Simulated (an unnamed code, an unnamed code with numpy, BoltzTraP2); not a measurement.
# What limits the mobility in BAs, part 2 of 2

Aim: how strongly do carriers in BAs couple to the lattice, and what mobility can be expected? The cell was relaxed beforehand at this level; its volume lies 2.0 % over that of the starting entry.

unnamed code; DFT PBE, scalar-relativistic, plane waves, PAW.

So far. Step 4 (Deformation potentials): One per cent more volume, by uniform scaling, moves the gap of 1.20 eV by +10 meV. Step 5 (Linear response at Γ): The ions add only 0.08 to the dielectric constant, as the Born charges are small.

### Step 6. Polaron and mobility models (continued)

Isotropic Froehlich model, one effective LO mode; binding, v, w, mass and radius near 0 K, while the mobility takes v and w at 300 K. Polarons, by row:

```
 carrier  Froehlich alpha  alpha hw (meV)  Feynman binding energy (meV)     v     w  model mass v²/w² (band masses)  radius (Å)  Hellwarth mobility at 300 K (cm²/Vs)
electron          0.00631           0.532                         0.534  2.95  2.95                               1         359                                 35500
    hole          0.00657           0.554                         0.556  2.95  2.95                               1         337                                 35600
```

300 K, model. Table of mobility by carriers; values in cm²/Vs:

```
carriers (cm^-3)  electron, mobility  hole, mobility
          1.0e15                3660            4660
          1.0e16                3020            3750
          1.0e17                1800            2130
          1.0e18                 746             832
          1.0e19                 341             350
          1.0e20                 251             194
```

Models at n = N_ionised = 1e16 cm^-3; no intervalley or optical deformation scattering. Table of electron mobility by temperature; values in cm²/Vs:

```
temperature (K)  Hellwarth polaron  acoustic  polar optical  impurity  total
            100              9.4e6     21600          7.5e7     12700   6070
            150              5.2e5     11700          3.0e6     20200   5440
            200              1.3e5      7630          5.7e5     28500   4510
            300              35500      4150          98500     46600   3020
            400              19000      2700          38200     66600   2120
            500              13100      1930          21100     88100   1580
            700               8530      1160          10700     1.4e5    993
```

Models at n = N_ionised = 1e16 cm^-3; no intervalley or optical deformation scattering. The hole mobility by temperature; values in cm²/Vs:

```
temperature (K)  Hellwarth polaron  acoustic  polar optical  impurity  total
            100              9.4e6     28100          7.5e7     13700   7060
            150              5.2e5     15300          3.0e6     21800   6550
            200              1.3e5      9950          5.7e5     30600   5520
            300              35600      5420          99000     50200   3750
            400              19000      3520          38400     71800   2650
            500              13100      2520          21200     95100   1980
            700               8560      1520          10800     1.5e5   1250
```

Formulas: α = (e²/4πε₀ħ)(1/ε∞ − 1/ε₀)√(m/2ħω) with the density-of-states mass of one valley; Feynman's variational v and w at temperature (Ōsaka), with Hellwarth's mobility on the conductivity mass; acoustic rate ∝ D² kT g(E)/C; Brooks–Herring impurities; elastic rates added at each energy, and the polar term solved with its in-scattering on Rode's ladder of energies E ± ħω; hydrogenic level 13.6 eV · m/ε₀² on the conductivity mass. The relaxation-time rows were computed again from the same inputs, since a first pass had left out the in-scattering and read low.

The models took:

| Item | Value |
| --- | --- |
| masses from | DFT PBE, scalar-relativistic, plane waves, PAW  |
| coupling from | DFT PBE, scalar-relativistic, plane waves, PAW  |
| ε∞ | 9.86  |
| ε static | 9.939  |
| LO energy | 84.32 meV, effective (Hellwarth-Biaggio B) |
| longitudinal modulus | 301.6 GPa |
| potential reference | deepest semicore band  |
| electron DOS mass | 0.371 m_e, one valley and band |
| electron conductivity mass | 0.295 m_e |
| electron valleys or bands | 6  |
| electron deformation potential | 8.16 eV (0.5 at least) |
| hole DOS mass | 0.402 m_e, one valley and band |
| hole conductivity mass | 0.282 m_e |
| hole valleys or bands | 3  |
| hole deformation potential | 6.88 eV (0.5 at least) |

### Step 7. Results

```yaml
electron_polaron: α = 0.00631, binding 0.534 meV, Hellwarth mobility (polar modes) 35500 cm²/Vs at 300 K
hole_polaron: α = 0.00657, binding 0.556 meV, Hellwarth mobility (polar modes) 35600 cm²/Vs at 300 K
electron_mobility_model_300_k_1e17_cm_minus3: 1800 cm²/Vs
hole_mobility_model_300_k_1e17_cm_minus3: 2130 cm²/Vs
electron_hydrogenic_level: 40.6 meV, effective-mass donor or acceptor, conductivity mass and static constant
electron_bohr_radius: 17.8 Å
hole_hydrogenic_level: 38.9 meV, effective-mass donor or acceptor, conductivity mass and static constant
hole_bohr_radius: 18.6 Å
froehlich_estimate_of_the_gap_shift: -1.1 meV, zero-point, weak-coupling estimate
wannier_exciton_binding: 20.2, 19.9 meV, with eps_inf and with eps_static
```

In words: The relaxation-time mobilities include in-scattering, computed again from the inputs after a first pass without it. Both carriers couple weakly to the polar modes (α under 1), and a band picture holds. Two models stand side by side: the polaron model dresses the carrier and counts polar modes alone, while the relaxation-time model keeps the bare mass and adds acoustic and impurity scattering, so their mobilities need not agree. Hellwarth's formula also reads low where kT is well under the phonon energy, by about 3kT/2ħω. For electrons at 300 K and 1e16 cm⁻³ the acoustic scattering limits the model's mobility. For holes at 300 K and 1e16 cm⁻³ the acoustic scattering limits the model's mobility. These are closed-form models on parabolic, isotropic bands, good for trends. They leave out intervalley, optical deformation and piezoelectric scattering, so where polar coupling is weak the mobilities can be several times too high, for holes up to ten times. Semilocal functionals usually give gaps that are too small, and light masses that are too light along with them. Spin–orbit coupling is left out, which can shift and split bands of the heavier elements.

Calculation against experiment:

| quantity | measured | PBE |
| --- | --- | --- |
| lattice constant a (Å) | 4.7741 | 4.809 (+0.7 %) |
| band gap (least gap) (eV) | 1.82 | 1.20 (-0.62 eV) |

Measured values from arxiv:1906.04101 (2019) and arxiv:1911.11281 (2019).

**Verdict.** The lattice constant a is off by +0.7 %: fair agreement. The band gap is off by -0.62 eV: a clear miss. Local and semilocal functionals usually give gaps below the measured ones. An optical gap can lie under the band gap by the exciton's binding. Zero-point and thermal motion shift the measured gap. The grades are ours: good and fair within 0.7 and 1.5 % for the lattice constant a. For lattice constants the calculation has a static lattice, without zero-point motion or thermal expansion (measured at up to 100 K). As a rule both would widen the computed cell, so the excess over experiment is if anything larger than shown.

Measured cost of this study's runs, whether or not they are used above (unnamed code, PBE, BAs, 2 atoms, k-mesh 10×10×10, cutoff 420 eV), all on 2 threads of AMD EPYC 9R45 (Zen 5), shared host:

| run | wall time |
| --- | --- |
| cell relaxation | 1.8 s |
| SCF and states at listed k-points, from a saved state | 0.83 s |
| DFPT phonons | 10 s |

[Launcher and loader lines and one remark on files are left out of these logs.]

[Logs are printed without paths, hosts, clocks, repeated set-up lines and the standing remarks that a program may print on its own settings, such as how far it seeks lower states.]

[Hosts, paths, dates, database ids (printed as entryN), source tags and the programs' standing remarks are cut or masked in the printed files.]
